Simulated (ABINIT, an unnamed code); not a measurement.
**A GW run on CaS (Oldhamite) in ABINIT, with inputs changed**

Aim: change inputs of a GW run on CaS (Oldhamite) and see what moves.

Method: PBE and many-body steps on it, plane waves, in ABINIT 10.8.3.

Report form: the programs' logs are mostly left out.

The database entry behind the starting cell differs from later determinations by our own check (0.1 to 0.3 % short, probably kX units), so it need not match the best structure at ambient conditions.

**1. Set-up**

The structure is cubic, space group Fm-3m (No. 225). Conventional cell: a = 5.686 Å, b = 5.686 Å, c = 5.686 Å, α = 90.00°, β = 90.00°, γ = 90.00°. Nearest to Ca lie 6 S at 2.84 Å. Nearest to S lie 6 Ca at 2.84 Å. Farther neighbours and most contacts between anions are not listed.

The cell and positions come from the Crystallography Open Database and are kept as given unless a step says otherwise.

**2. Screening, 6×6×6 mesh, 348 bands, screening to 283 eV**

This step: ABINIT 10.8.3; RPA screening on PBE, plane waves, norm-conserving pseudopotentials.

The RPA dielectric matrix is built and inverted for each q.

run.abi

```
acell 3*1.0 Angstrom
rprim 
  -0.000000000000 2.843000000000 2.843000000000
  2.843000000000 0.000000000000 2.843000000000
  2.843000000000 2.843000000000 0.000000000000
ntypat 2
znucl 20 16
natom 2
typat 1 2
xred 
  0.000000000000 0.000000000000 0.000000000000
  0.500000000000 0.500000000000 0.500000000000
pp_dirpath "pseudos"
pseudos "Ca.upf, S.upf"
ecut 28
ngkpt 6 6 6
nshiftk 1
shiftk 0 0 0
kptopt 1
chksymbreak 0
istwfk *1
occopt 1
irdwfk 1
optdriver 3
nband 348
ecuteps 10.4
inclvkb 2
awtr 1
symchi 1
indata_prefix "in"
outdata_prefix "out"
tmpdata_prefix "tmp"
```

Launch:

```
$ OMP_NUM_THREADS=1 mpirun -n 4 abinit run.abi > log
```

It took 11 min on 4 MPI ranks of Intel Xeon Platinum 8488C (Sapphire Rapids), shared host; peak memory 3.5 GiB.

This step gave:

```
ε∞ with local fields, on this mesh, along the program's q direction : 4.704
the same without local fields                                       : 5.536
plasma frequency                                                    : 21.91 eV
plane waves in the screening matrix                                 : 531
```

Local fields lower ε∞ by 15 %.

**3. Base**

The self-energy is evaluated for the states that the input lists, and the levels follow from it, in one-shot runs by the linearised quasiparticle equation.

This step: G0W0 on PBE, plane waves, norm-conserving pseudopotentials.

Edit run.abi of step 2 so:

```diff
@@ -23,8 +23,17 @@
 irdwfk 1
-optdriver 3
+optdriver 4
 nband 348
+gwcalctyp 0
+ecutsigx 28
+symsigma 1
+nkptgw 2
+kptgw 
+  0.0000000000 0.0000000000 0.0000000000
+  0.5000000000 0.5000000000 0.0000000000
+bdgw 
+  6 11
+  7 10
 ecuteps 10.4
-inclvkb 2
-awtr 1
-symchi 1
+irdscr 1
+ppmodel 1
 indata_prefix "in"
```

It took 3.3 min on 4 MPI ranks; peak memory 4.1 GiB; 13 min of CPU time.

Numbers from this step:

- G0W0 gap on the points computed: 4.308 eV
- starting gap on the mesh: 2.353 eV
- k of the valence top: 0, 0, 0
- k of the conduction bottom: 0.5, 0.5, 0
- Z at the valence top: 0.782
- Z at the conduction bottom: 0.818
- least direct G0W0 gap on the computed points: 5.196 eV

The gap on the mesh goes from 2.35 eV to 4.31 eV, a correction of +1.95 eV.

**4. Exchange cutoff**

Edit run.abi of step 3 so:

```diff
@@ -26,3 +26,3 @@
 gwcalctyp 0
-ecutsigx 28
+ecutsigx 4.2
 symsigma 1
```

Wall time 19 s (4 MPI ranks); peak memory 2 GiB; 75 s of CPU time.

Numbers from this step:

```
G0W0 gap on the points computed              : 4.473 eV
starting gap on the mesh                     : 2.353 eV
k of the valence top                         : 0, 0, 0
k of the conduction bottom                   : 0.5, 0.5, 0
Z at the valence top                         : 0.784
Z at the conduction bottom                   : 0.82
least direct G0W0 gap on the computed points : 5.346 eV
```

**5. Contour deformation on a plasmon-pole file**

Edit run.abi of step 4 so:

```diff
@@ -25,4 +25,4 @@
 nband 348
-gwcalctyp 0
-ecutsigx 4.2
+gwcalctyp 2
+ecutsigx 28
 symsigma 1
@@ -37,3 +37,2 @@
 irdscr 1
-ppmodel 1
 indata_prefix "in"
```

The job ended after 3.3 s (4 MPI ranks; peak memory 1.1 GiB).

The run stopped with an error after 3.3 s.

The fault put into this input: contour deformation on a plasmon-pole file.

**6. The runs together**

Times are wall times on 4 MPI ranks of Intel Xeon Platinum 8488C (Sapphire Rapids), shared host, good to a factor of about two. A run's time includes the screening step that it read.

| run | mesh | bands | screening cutoff (eV) | DFT gap (eV) | gap on the mesh (eV) | direct (eV) | ε∞ used | time |
| --- | --- | --- | --- | --- | --- | --- | --- | --- |
| base | 6×6×6 | 348 | 283 | 2.353 | 4.308 | 5.196 | 4.70 | 14 min |
| exchange cutoff | 6×6×6 | 348 | 283 | 2.353 | 4.473 | 5.346 | 4.70 | 11 min |

**7. Results**

```yaml
base: 4.308 eV
exchange_cutoff: 4.473 eV
known_limits: not at the basis limit
```

What this shows: Exchange cutoff: +0.165 eV against base (keys changed: ecutsigx). Bands and cutoff are finite, so the gap is not at the basis limit. The miss can reach some tenths of an eV and take either sign; the mesh is an error of its own. In the G0W0 runs levels were corrected at 2 k points alone, so a gap called «on the mesh» is the least over those, and an edge elsewhere would be missed.

[Paths, hosts, dates, memory and timing lines, banners, echoed tables and standing remarks are left out of the program output.]

[Logs are printed without paths, hosts, clocks, repeated set-up lines and the standing remarks that a program may print on its own settings, such as how far it seeks lower states.]

[Runs of the session that timed out or met a known fault of the program may be left out.]

[Hosts, paths, dates, database ids (printed as entryN), source tags and the programs' standing remarks are cut or masked in the printed files.]

[G0W0 gaps are taken among the corrected bands and points alone; a level outside them can change the order at an edge.]

[Where the unnamed code stands beside ABINIT at settings called matched, ABINIT's density can come from a denser mesh and the files from another edition; pairs whose starting gaps differed by over 0.03 eV were left out, so agreement reads better than it is.]
